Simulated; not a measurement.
## MgSc2S4 (Fd-3m): V_S, q = −1

Wanted: the geometry of V_S at charge −1 in MgSc2S4 (Fd-3m), and the states that it brings. We take a cell of 56 host atoms with 1 S taken out.

Main program and level: unnamed code; plane-wave PAW DFT, PBEsol; relaxation and single points of a defect supercell at fixed charge in a uniform background.

### Step 1. Set-up

The cell holds 55 atoms: 8 Mg, 16 Sc and 31 S. Its edges and angles: a = 10.581 Å, b = 10.581 Å, c = 10.581 Å, α = 90.0°, β = 90.0°, γ = 90.0°. It derives from MgSc2S4 (space group Fd-3m). Nearest the centre at fractional (0.383, 0.617, 0.617): Mg6 at 2.44 Å, Sc12 at 2.56 Å, Sc13 at 2.56 Å, Sc18 at 2.56 Å, S54 at 3.50 Å, S39 at 3.50 Å, S40 at 3.50 Å, S47 at 3.74 Å. The cell carries charge −1.

Known beforehand: the electronic dielectric constant, 6.61, and the static one, 15.67, from a response run on this crystal (DFPT, PBEsol) at that run's own cell.

The cell's shortest repeat is 10.6 Å.

The run is spin-polarised, with the moment locked to 1 μB.

### Step 2. Relaxing the atoms, PBEsol

Each atom starts 0.05 Å or so off its site in a random direction: a symmetric start keeps its symmetry, and would miss off-centre moves and Jahn–Teller distortions. Forces are taken at one point at (¼, ¼, ¼). The cell holds 1 electron more than the neutral one, with a uniform background that keeps it neutral on the whole. The electron count is odd, so at least one spin is unpaired; this run locks the moment at 1 μB.

The input, qm1_M1.relax/input.yaml:

```yaml
crystal:
  lattice:
    - [10.58071308, 0.0, 0.0]
    - [0.0, 10.58071308, 0.0]
    - [0.0, 0.0, 10.58071308]
  atoms:
    - { symbol: Mg, position: [0.0, 0.0, 0.0] }
    - { symbol: Mg, position: [0.0, 0.5, 0.5] }
    - { symbol: Mg, position: [0.5, 0.0, 0.5] }
    - { symbol: Mg, position: [0.5, 0.5, 0.0] }
    - { symbol: Mg, position: [0.25, 0.25, 0.25] }
    - { symbol: Mg, position: [0.25, 0.75, 0.75] }
    - { symbol: Mg, position: [0.75, 0.25, 0.75] }
    - { symbol: Mg, position: [0.75, 0.75, 0.25] }
    - { symbol: Sc, position: [0.125, 0.125, 0.625] }
    - { symbol: Sc, position: [0.125, 0.625, 0.125] }
    - { symbol: Sc, position: [0.625, 0.125, 0.125] }
    - { symbol: Sc, position: [0.625, 0.625, 0.625] }
    - { symbol: Sc, position: [0.375, 0.375, 0.625] }
    - { symbol: Sc, position: [0.375, 0.875, 0.125] }
    - { symbol: Sc, position: [0.875, 0.375, 0.125] }
    - { symbol: Sc, position: [0.875, 0.875, 0.625] }
    - { symbol: Sc, position: [0.375, 0.125, 0.875] }
    - { symbol: Sc, position: [0.375, 0.625, 0.375] }
    - { symbol: Sc, position: [0.875, 0.125, 0.375] }
    - { symbol: Sc, position: [0.875, 0.625, 0.875] }
    - { symbol: Sc, position: [0.125, 0.375, 0.875] }
    - { symbol: Sc, position: [0.125, 0.875, 0.375] }
    - { symbol: Sc, position: [0.625, 0.375, 0.375] }
    - { symbol: Sc, position: [0.625, 0.875, 0.875] }
    - { symbol: S, position: [0.38308278, 0.11691722, 0.11691722] }
    - { symbol: S, position: [0.88308278, 0.11691722, 0.61691722] }
    - { symbol: S, position: [0.88308278, 0.61691722, 0.11691722] }
    - { symbol: S, position: [0.36691722, 0.36691722, 0.86691722] }
    - { symbol: S, position: [0.36691722, 0.86691722, 0.36691722] }
    - { symbol: S, position: [0.86691722, 0.36691722, 0.36691722] }
    - { symbol: S, position: [0.86691722, 0.86691722, 0.86691722] }
    - { symbol: S, position: [0.36691722, 0.13308278, 0.63308278] }
    - { symbol: S, position: [0.36691722, 0.63308278, 0.13308278] }
    - { symbol: S, position: [0.86691722, 0.13308278, 0.13308278] }
    - { symbol: S, position: [0.86691722, 0.63308278, 0.63308278] }
    - { symbol: S, position: [0.11691722, 0.11691722, 0.38308278] }
    - { symbol: S, position: [0.11691722, 0.61691722, 0.88308278] }
    - { symbol: S, position: [0.61691722, 0.11691722, 0.88308278] }
    - { symbol: S, position: [0.61691722, 0.61691722, 0.38308278] }
    - { symbol: S, position: [0.38308278, 0.38308278, 0.38308278] }
    - { symbol: S, position: [0.38308278, 0.88308278, 0.88308278] }
    - { symbol: S, position: [0.88308278, 0.38308278, 0.88308278] }
    - { symbol: S, position: [0.88308278, 0.88308278, 0.38308278] }
    - { symbol: S, position: [0.13308278, 0.36691722, 0.63308278] }
    - { symbol: S, position: [0.13308278, 0.86691722, 0.13308278] }
    - { symbol: S, position: [0.63308278, 0.36691722, 0.13308278] }
    - { symbol: S, position: [0.63308278, 0.86691722, 0.63308278] }
    - { symbol: S, position: [0.13308278, 0.13308278, 0.86691722] }
    - { symbol: S, position: [0.13308278, 0.63308278, 0.36691722] }
    - { symbol: S, position: [0.63308278, 0.13308278, 0.36691722] }
    - { symbol: S, position: [0.63308278, 0.63308278, 0.86691722] }
    - { symbol: S, position: [0.11691722, 0.38308278, 0.11691722] }
    - { symbol: S, position: [0.11691722, 0.88308278, 0.61691722] }
    - { symbol: S, position: [0.61691722, 0.38308278, 0.61691722] }
    - { symbol: S, position: [0.61691722, 0.88308278, 0.11691722] }
  host:
    repeats: [1, 1, 1]
    atoms:
      - { symbol: Mg, position: [0.0, 0.0, 0.0] }
      - { symbol: Mg, position: [0.0, 0.5, 0.5] }
      # ... 54 more atoms of the perfect host
total_charge: -1
basis:
  ecutwfc: 420
  xc_grid: 2
hamiltonian:
  xc: pbesol
kpoints:
  mp_grid: { grid: [1, 1, 1], shift: [0.25, 0.25, 0.25] }
magnetization:
  spin_polarized: true
  initial_magnetization: 1
  spin_locking: { lock_magnetization: hard }
scf:
  occupations: { method: fixed }
  max_iter: 60
output:
  forces: true
  charged_corrections:
    epsilon: 6.61
    static_epsilon: 15.67
    defect_position: [0.383083, 0.616917, 0.616917]
relax:
  f_tol: 0.02
  max_steps: 80
  random_displacement: { amplitude: 0.05, seed: 6359 }
checkpoint:
  write: "../qm1_M1.relax.run"
  compress: false
  write_wavefunctions: true
  write_every: 100000
```

Started as:

```bash
> dft run input.yaml --threads 4 --pin off --max-ram 7536MiB --backend cpu --events-out ev --progress --plain --runs-dir out
```

Numbers of over 12 decimals in the logs are rounded to 6 here.

What it wrote:

```text
[... repeated set-up lines and file paths are left out, and long positions are rounded to six places ...]
Engine: dft, aarch64-unknown-linux-gnu
Pseudopotentials: kind: paw
Pseudopotential: Mg, paw, valence charge 10, recommended cutoff 420 eV (normal), Mg.paw
Pseudopotential: Sc, paw, valence charge 11, recommended cutoff 420 eV (normal), Sc.paw
Pseudopotential: S, paw, valence charge 6, recommended cutoff 420 eV (normal), S.paw
Functional definition: PBEsol
  exchange = pbesol_x
  correlation = pbesol_c
Crystal: 55 atoms, lattice volume = 1184.527 Å³
Basis set: ecut = 420 eV, 23031 PW (Γ), exchange–correlation on 144×144×144 points (8 copies of the dense FFT grid, shifted against one another)
Bands: 277, of which v1, the nominal top of the filled ones, is band 222 counted from 1 (221 counted from 0)
Symmetry: 1 space group operations
k-points: 1
Non-local potential: Mg, projectors of the file, l = 0: 3, l = 1: 2, l = 2: 1
Non-local potential: Sc, projectors of the file, l = 0: 3, l = 1: 2, l = 2: 3, l = 3: 1
Non-local potential: S, projectors of the file, l = 0: 2, l = 1: 2, l = 2: 2
PAW form: soft (Blöchl's): semilocal exchange-correlation on the pseudo side does not see the compensation charge
PAW frozen core: Mg, regenerated for the run's functional, and the local potential with it (the file was generated under x = pbe(κ = 0.804, μ = 0.219515), c = pbe(β = 0.066725))
PAW frozen core: Sc, regenerated for the run's functional, and the local potential with it (the file was generated under x = pbe(κ = 0.804, μ = 0.219515), c = pbe(β = 0.066725))
PAW frozen core: S, regenerated for the run's functional, and the local potential with it (the file was generated under x = pbe(κ = 0.804, μ = 0.219515), c = pbe(β = 0.066725))
PAW one-centre angular grid: Mg, 110 points (default); XC on 64 Gauss nodes
PAW one-centre angular grid: Sc, 590 points (default); XC on 64 Gauss nodes
PAW one-centre angular grid: S, 110 points (default); XC on 64 Gauss nodes
Initial density: superposition of atomic densities (chi_scale 0.1, normalization cell, long waves kept (reshape's long-wave potential 0.15 eV rms))
Starting moments: Σ|m| = 1 μB on 55 of 55 sites
Initial wavefunctions: pseudopotential atomic-orbital guess
Functional: x = pbesol(κ = 0.804, μ = 0.123457), c = pbesol(β = 0.046)
SCF iter   1: F=—  HF=-76606.908013 eV  |F-HF|=—  |Δ(HF+E_count)|=         —  Δρ=1.85e-2 (↑1.85e-2 ↓1.82e-2)  dr2=3.94e1  dr2_m=3.31e-2  M=1.000 μB ∫|m|=1.005 μB  β_m=0.30  ethr=3.10e-3  ⟨swp⟩=4.0  Hψ=1664  notcnv=0  defer=98
preconditioner: auto → Resta (q_TF=auto, 2.316 Å⁻¹)  ε∞=6.9  [insulator: Δε(μ)=0.051 eV  Ē_g=7.066 eV  n_scr=250 (ndim 8)  ℏωp=17.1 eV  f_vac=0.000  ε∞_Penn≈6.9]
spin=Collinear: Resta preconditioning applied to the charge; magnetization (m = ρ↑ − ρ↓) channel mixes plain (no charge-response kernel on spin).
SCF iter   2: F=—  HF=-76602.307042 eV  |F-HF|=—  |Δ(HF+E_count)|=    4.60e0  Δρ=1.20e-2 (↑1.17e-2 ↓1.20e-2)  dr2=1.44e1  dr2_m=6.27e-3  M=1.000 μB ∫|m|=1.004 μB  β_m=0.50  ethr=3.10e-3  ⟨swp⟩=2.5  Hψ=609  notcnv=0  defer=102
SCF iter   3: F=—  HF=-76599.918178 eV  |F-HF|=—  |Δ(HF+E_count)|=    2.39e0  Δρ=5.39e-3 (↑5.39e-3 ↓4.91e-3)  dr2=2.58e0  dr2_m=6.95e-3  M=1.000 μB ∫|m|=1.041 μB  β_m=0.53  ethr=3.10e-3  ⟨swp⟩=2.5  Hψ=655  notcnv=0  defer=104
SCF iter   4: F=—  HF=-76599.669908 eV  |F-HF|=—  |Δ(HF+E_count)|=   2.48e-1  Δρ=2.10e-3 (↑2.10e-3 ↓1.95e-3)  dr2=3.05e-1  dr2_m=1.21e-3  M=1.000 μB ∫|m|=1.071 μB  β_m=0.59  ethr=5.83e-4  ⟨swp⟩=3.0  Hψ=662  notcnv=0  defer=106
SCF iter   5: F=—  HF=-76599.679533 eV  |F-HF|=—  |Δ(HF+E_count)|=   9.62e-3  Δρ=8.86e-4 (↑8.86e-4 ↓8.64e-4)  dr2=5.54e-2  dr2_m=1.12e-4  M=1.000 μB ∫|m|=1.087 μB  β_m=0.73  ethr=6.88e-5  ⟨swp⟩=2.0  Hψ=597  notcnv=0  defer=107
SCF iter   6: F=—  HF=-76599.702713 eV  |F-HF|=—  |Δ(HF+E_count)|=   2.32e-2  Δρ=3.65e-4 (↑3.65e-4 ↓3.30e-4)  dr2=8.79e-3  dr2_m=2.77e-5  M=1.000 μB ∫|m|=1.096 μB  β_m=0.78  ethr=1.25e-5  ⟨swp⟩=3.0  Hψ=652  notcnv=0  defer=107
SCF iter   7: F=—  HF=-76599.707675 eV  |F-HF|=—  |Δ(HF+E_count)|=   4.96e-3  Δρ=1.97e-4 (↑1.97e-4 ↓1.71e-4)  dr2=2.76e-3  dr2_m=1.05e-5  M=1.000 μB ∫|m|=1.096 μB  β_m=0.82  ethr=1.98e-6  ⟨swp⟩=2.0  Hψ=984  notcnv=0  defer=107
SCF iter   8: F=—  HF=-76599.709075 eV  |F-HF|=—  |Δ(HF+E_count)|=   1.40e-3  Δρ=5.76e-5 (↑5.76e-5 ↓5.08e-5)  dr2=2.30e-4  dr2_m=1.16e-6  M=1.000 μB ∫|m|=1.096 μB  β_m=0.84  ethr=6.23e-7  ⟨swp⟩=2.0  Hψ=881  notcnv=0  defer=107
SCF iter   9: F=—  HF=-76599.709242 eV  |F-HF|=—  |Δ(HF+E_count)|=   1.66e-4  Δρ=2.80e-5 (↑2.80e-5 ↓2.20e-5)  dr2=5.33e-5  dr2_m=4.31e-7  M=1.000 μB ∫|m|=1.096 μB  β_m=0.82  ethr=5.18e-8  ⟨swp⟩=2.5  Hψ=868  notcnv=0  defer=107
SCF iter  10: F=-76599.709261 eV  HF=-76599.709259 eV  |F-HF|=1.60e-6  |Δ(HF+E_count)|=   1.76e-5  Δρ=7.72e-6 (↑7.72e-6 ↓7.11e-6)  dr2=3.64e-6  dr2_m=4.39e-8  M=1.000 μB ∫|m|=1.096 μB  ethr=2.26e-9  ⟨swp⟩=2.5  Hψ=1854  notcnv=0
SCF 1 converged in 10 iterations: F = -76599.709261 eV  dr2 = 3.64e-6
  greatest PAW one-centre occupation: 1.000 electrons in one spin orbital (limit 2), on the Mg atom at site 2 (counted from 0), in its partial waves of l = 0
relax step   1: F+E_penalty+E_count = -76599.70926073 eV  Δ(F+E_penalty+E_count) = +0.000e0 eV  max|allowed force component| = 6.033e-1 eV/Å  Δτ_max = 0.0000 Å  (10 SCF iters, dr2 threshold 1.00e-5 eV, accepted)
[... the SCF cycles and remarks between the steps are left out from here to the last step ...]
relax step   2: F+E_penalty+E_count = -76600.30332821 eV  Δ(F+E_penalty+E_count) = -5.941e-1 eV  max|allowed force component| = 4.346e-1 eV/Å  Δτ_max = 0.1961 Å  (7 SCF iters, dr2 threshold 2.27e-5 eV, accepted)
relax step   3: F+E_penalty+E_count = -76600.44774460 eV  Δ(F+E_penalty+E_count) = -1.444e-1 eV  max|allowed force component| = 2.631e-1 eV/Å  Δτ_max = 0.1947 Å  (7 SCF iters, dr2 threshold 1.18e-5 eV, accepted)
relax step   4: F+E_penalty+E_count = -76600.50235954 eV  Δ(F+E_penalty+E_count) = -5.461e-2 eV  max|allowed force component| = 4.746e-2 eV/Å  Δτ_max = 0.1948 Å  (5 SCF iters, dr2 threshold 2.54e-5 eV, accepted)
relax step   5: F+E_penalty+E_count = -76600.50612761 eV  Δ(F+E_penalty+E_count) = -3.768e-3 eV  max|allowed force component| = 2.301e-2 eV/Å  Δτ_max = 0.0508 Å  (7 SCF iters, accepted)
SCF iter   1: F=—  HF=-76600.505754 eV  |F-HF|=—  |Δ(HF+E_count)|=         —  Δρ=2.43e-4 (↑2.39e-4 ↓2.43e-4)  dr2=2.24e-3  dr2_m=8.60e-6  M=1.000 μB ∫|m|=1.091 μB  β_m=0.30  ethr=5.51e-6  ⟨swp⟩=5.0  Hψ=1021  notcnv=0  defer=107
SCF iter   2: F=—  HF=-76600.505569 eV  |F-HF|=—  |Δ(HF+E_count)|=   1.85e-4  Δρ=1.74e-4 (↑1.69e-4 ↓1.74e-4)  dr2=9.62e-4  dr2_m=3.64e-6  M=1.000 μB ∫|m|=1.091 μB  β_m=0.60  ethr=5.06e-7  ⟨swp⟩=1.0  Hψ=592  notcnv=0  defer=106
SCF iter   3: F=—  HF=-76600.505494 eV  |F-HF|=—  |Δ(HF+E_count)|=   7.46e-5  Δρ=3.26e-5 (↑3.26e-5 ↓3.22e-5)  dr2=4.62e-5  dr2_m=1.59e-7  M=1.000 μB ∫|m|=1.091 μB  β_m=0.65  ethr=2.17e-7  ⟨swp⟩=2.0  Hψ=741  notcnv=0  defer=100
SCF iter   4: F=—  HF=-76600.506400 eV  |F-HF|=—  |Δ(HF+E_count)|=   9.06e-4  Δρ=9.34e-6 (↑9.34e-6 ↓8.94e-6)  dr2=5.94e-6  dr2_m=1.65e-8  M=1.000 μB ∫|m|=1.091 μB  β_m=0.75  ethr=1.04e-8  ⟨swp⟩=2.0  Hψ=743  notcnv=0  defer=100
SCF iter   5: F=—  HF=-76600.506401 eV  |F-HF|=—  |Δ(HF+E_count)|=   6.53e-7  Δρ=3.58e-6 (↑3.58e-6 ↓3.14e-6)  dr2=1.08e-6  dr2_m=3.24e-9  M=1.000 μB ∫|m|=1.091 μB  β_m=0.77  ethr=1.34e-9  ⟨swp⟩=2.0  Hψ=643  notcnv=0  defer=100
SCF iter   6: F=—  HF=-76600.506401 eV  |F-HF|=—  |Δ(HF+E_count)|=   3.54e-8  Δρ=1.61e-6 (↑1.61e-6 ↓1.42e-6)  dr2=2.06e-7  dr2_m=7.09e-10  M=1.000 μB ∫|m|=1.091 μB  β_m=0.80  ethr=2.43e-10  ⟨swp⟩=2.0  Hψ=869  notcnv=0  defer=100
SCF iter   7: F=-76600.506401 eV  HF=-76600.506401 eV  |F-HF|=4.67e-9  |Δ(HF+E_count)|=   2.63e-8  Δρ=5.01e-7 (↑5.01e-7 ↓4.69e-7)  dr2=1.92e-8  dr2_m=4.37e-11  M=1.000 μB ∫|m|=1.091 μB  ethr=2.26e-11  ⟨swp⟩=4.0  Hψ=1443  notcnv=0
SCF 6 converged in 7 iterations: F = -76600.506401 eV  dr2 = 1.92e-8
relax step   6: F+E_penalty+E_count = -76600.50640109 eV  Δ(F+E_penalty+E_count) = -2.735e-4 eV  max|allowed force component| = 1.946e-2 eV/Å  Δτ_max = 0.0140 Å  (7 SCF iters, accepted)
NSCF: frozen V_eff on 1 k-points
the band table was solved once a step of the walk had ended and its energy, with any forces and stress, was formed, with the checks that follow a solve (2303 applications of the Hamiltonian). They found nothing against the state; [...]
SCF converged after 7 iterations
Stability checked in part: among states of this total moment the steps that led to this state did not find it unstable. No probe was made; neither looks for a lower state of another moment (fixed_total_moment; see scf.lower_state_search)
Magnetization: 1.0000 μB (222.0000 up, 221.0000 down)
Absolute magnetization: 1.0922 μB (∫|ρ↑−ρ↓|, with the PAW one-centre terms)
Spin contamination: 0.0005 ħ² per cell (⟨S²⟩ above its minimum at these occupations)
Per-site moments (μB) at R_I (Å): [(0.00751099, 1.003567), (0.00661504, 1.002348), (0.00758537, 1.001761), [... 52 left out ...]
Free energy (F): -76600.506401 eV
Harris-Foulkes:  -76600.506401 eV  (|F-HF|=4.67e-9)
Internal energy: -76600.506401 eV  (E = F + TS)
E sigma→0 (E₀):  -76600.506401 eV
Fermi energy:    7.615404 (↑ 7.615404, ↓ 6.969391) eV
--- Per-component energies (eV) ---
  E_band       = -5875.670673
  E_kinetic    = 8140.123680
  E_local      = -33561.877575  (includes V_loc(G=0)·N_el)
  E_nonlocal   = 2953.079866
  E_hartree    = 11957.212056
  E_xc         = -4905.473204
  E_vxc        = -5118.956476  (∫ρ·V_xc dr)
  E_paw        = -35259.583256  (= ΣΔE_a)
  E_vpaw       = -2202.463845  (= ΣTr[D̂ρ^β])
  E_aug_tail   = 0.000190  (compensation charges beyond the density's cutoff)
  E_ewald      = -25928.443884
  E_core_change = 4.455727  (= ΣΔE_core)
  E_smearing   = -0.000000  (= −TS)
  E_closure    = -0.000000  (closes the sum)
  E_deformation_potential = -13.305847  (in the stress; not in F)
  Σ components = -76600.506401   (vs F -76600.506401, Δ=0.00e0)
--- Forces (eV/Å), atoms counted from 1 ---
  atom   1  Mg    -0.00172049    -0.00174957    -0.00079830
  atom   2  Mg     0.00310657    -0.00133594     0.00114621
  [... 3 atoms left out ...]
  atom   6  Mg    -0.00326977     0.00515900    -0.00322938
  [... 5 atoms left out ...]
  atom  12  Sc    -0.01719515     0.00607473    -0.00853246
  atom  13  Sc    -0.00476522     0.00447268    -0.00285872
  [... 4 atoms left out ...]
  atom  18  Sc     0.00301924    -0.00987571     0.01069280
  [... 9 atoms left out ...]
  atom  28  S     -0.00410158    -0.00328179     0.01425896
  [... 10 atoms left out ...]
  atom  39  S     -0.00038671     0.00895776    -0.00228808
  atom  40  S     -0.00174761     0.00424042     0.00368447
  [... 3 atoms left out ...]
  atom  44  S     -0.01102123     0.00142981     0.00408657
  [... 4 atoms left out ...]
  atom  49  S      0.00065168    -0.00063264    -0.00773572
  [... 4 atoms left out ...]
  atom  54  S      0.00300670    -0.00706222     0.00709164
  [... 1 atom left out ...]
  max |Σ_I F_I| component: 6.60e-6 eV/Å
--- Charged-cell corrections in eV (Makov–Payne, q = -1.000 e, ε = 15.670) ---
  F (periodic)     = -76600.506401  (uncorrected; the corrections below are reported, never added to it)
  E_corr1          = +0.123209  (monopole, q²α_M/2εL)
  F Makov-Payne    = -76600.383192  (F + E_corr1; no measured alignment; for a localised charge, not one spread in a band: unchecked)
  no potential alignment in this run, which stands beside a crystal: run the host's input off dft write-host-input, and read the two finished runs by dft place-levels (neither reads a slab, a wire or a sheet, whose cell leaves a vacuum)
--- Band table (eV) ---
  k-point 0 ↑: bands = ["-68.7109", "-68.6363", "-68.6359", "-68.6333", [... 269 left out ...] "9.8677", "9.9036", "9.9218", "9.9606"]
  k-point 0 ↓: bands = ["-68.7098", "-68.6326", "-68.6325", "-68.6300", [... 269 left out ...] "9.8875", "9.9214", "9.9408", "9.9782"]
--- Relaxed structure (6 steps of the walk, 6 accepted, 0 SCFs on fresh bases) ---
  F+E_penalty+E_count = -76600.50640109 eV   max|allowed force component| = 1.946e-2 eV/Å
  atoms:
    - { symbol: Mg, position: [0.000124, 8.952008406569962e-5, 0.000274] }
    - { symbol: Mg, position: [0.001415, 0.499645, 0.499894] }
    [... 3 atoms left out ...]
    - { symbol: Mg, position: [0.284575, 0.715464, 0.716242] }
    [... 5 atoms left out ...]
    - { symbol: Sc, position: [0.629648, 0.628549, 0.628763] }
    - { symbol: Sc, position: [0.371289, 0.370605, 0.628147] }
    [... 4 atoms left out ...]
    - { symbol: Sc, position: [0.371217, 0.628415, 0.370530] }
    [... 9 atoms left out ...]
    - { symbol: S, position: [0.366543, 0.367525, 0.867787] }
    [... 10 atoms left out ...]
    - { symbol: S, position: [0.611822, 0.620150, 0.388331] }
    - { symbol: S, position: [0.379828, 0.387965, 0.387798] }
    [... 3 atoms left out ...]
    - { symbol: S, position: [0.132792, 0.366626, 0.633767] }
    [... 4 atoms left out ...]
    - { symbol: S, position: [0.132685, 0.633757, 0.367052] }
    [... 4 atoms left out ...]
    - { symbol: S, position: [0.611838, 0.388243, 0.620209] }
    [... 1 atom left out ...]
```

Run time: 2.3 min. Hardware: 4 threads of Arm Neoverse V2, shared host; peak memory 3.4 GiB; 9.2 min of CPU time.

The steps of the relaxation:

```tsv
step	energy less that of the first step (eV)	largest force component (eV/Å)
1	0.0000	0.6033
2	-0.5941	0.4346
3	-0.7385	0.2631
4	-0.7931	0.0475
5	-0.7969	0.0230
6	-0.7971	0.0195
```

The atoms that moved most (Å, from the sites as typed, ahead of the random displacement, the mean shift of all atoms taken out):

```tsv
atom	dx	dy	dz	length
Mg6	0.364	-0.367	-0.360	0.630
S53	0.057	-0.059	0.029	0.087
S41	-0.033	-0.056	-0.055	0.086
S39	-0.056	0.033	0.052	0.083
S54	-0.055	0.053	0.032	0.083
S37	0.055	0.027	-0.055	0.083
S40	-0.036	0.050	0.047	0.077
Sc18	-0.042	0.035	-0.050	0.074
```

The largest force component ends at 0.0195 eV/Å, within the tolerance of 0.02 eV/Å. The energy fell by 0.80 eV, counted from the randomly displaced start.

The atoms nearest to the centre after the run:

```tsv
atom	distance (Å)
Mg6	1.811
Sc13	2.612
Sc18	2.613
Sc12	2.615
S39	3.422
S54	3.423
S40	3.427
S28	3.747
S49	3.747
S29	3.748
S44	3.749
S51	3.755
S47	3.756
```

(Part 1 of 2 ends here.)

[Logs are printed without paths, hosts, clocks, repeated set-up lines and the standing remarks that a program may print on its own settings, such as how far it seeks lower states.]

[Hosts, paths, dates, database ids (printed as entryN), source tags and the programs' standing remarks are cut or masked in the printed files.]

[A defect's name tells the site on which it was built; relaxed atoms can leave that site.]

[For some hosts the program warned that the k-mesh of the response run may be too coarse for force constants and the static dielectric constant; such warnings are not shown here.]
